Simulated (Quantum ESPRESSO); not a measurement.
# BaTiO3: pressure against volume, fitted and tested on a withheld row

System: BaTiO3, 1 Ba, 1 Ti and 3 O in the cell, space group Pm-3m. From the study “BaTiO3 (Pm-3m): zone-centre phonons”.

Method: DFT LDA, scalar-relativistic, plane waves, PseudoDojo norm-conserving pseudopotentials (Quantum ESPRESSO 7.5). Settings shared by all rows: cutoff 92 Ry, 8×8×8 k-mesh, fixed occupations, SCF threshold 1.00e-12 Ry. Spin-orbit coupling is left out, which can matter for the heavy elements here.

Each row is one run; the cell is scaled evenly and the fractional positions agree within 0.0002.

Computed values, one withheld (times on 4 MPI ranks of Arm Neoverse V1, shared host):

```tsv
volume (Å³/atom)	pressure (GPa)	time
11.48	13.88	42 s
11.846	?	48 s
12.212	0.00	60 s
12.579	-5.41	43 s
12.945	-9.99	78 s
```

**Question.** What pressure should the row at volume = 11.846 Å³/atom hold? Fit a suitable law to the other rows.

**Law.** The bulk modulus is B = −dP/d ln V, and it changes with volume, so the pressure is fitted as a parabola in u = ln(V/12.212). In symbols, P = c0 + c1 u + c2 u², with pressure in GPa.

**Fit.** Least squares on 4 rows gives c0 = 0.017428, c1 = -197.1 and c2 = 438.79.

```tsv
volume (Å³/atom)	u	computed	fit	computed − fit
11.48	-0.061813	13.88	13.877	0.003
12.212	0	0.00	0.017	-0.017
12.579	0.02961	-5.41	-5.434	0.024
12.945	0.058291	-9.99	-9.981	-0.009
```

At V = 12.212, where u = 0, the slope gives B = −dP/d ln V = 197 GPa. The fit crosses zero pressure at u = 8.8e-5, V = 12.21 Å³/atom.

**Prediction.** At volume = 11.846 Å³/atom, u = -0.030429, so the law predicts 6.421 GPa. The computed value is 6.37 GPa, 0.051 below the prediction (0.8 % of it). The row lies between fitted rows, so this is an interpolation.

[Host names and launcher messages were left out of these logs when they were recorded.]

[Logs are printed without paths, hosts, clocks, repeated set-up lines and the standing remarks that a program may print on its own settings, such as how far it seeks lower states.]

[Hosts, paths, dates, database ids (printed as entryN), source tags and the programs' standing remarks are cut or masked in the printed files.]
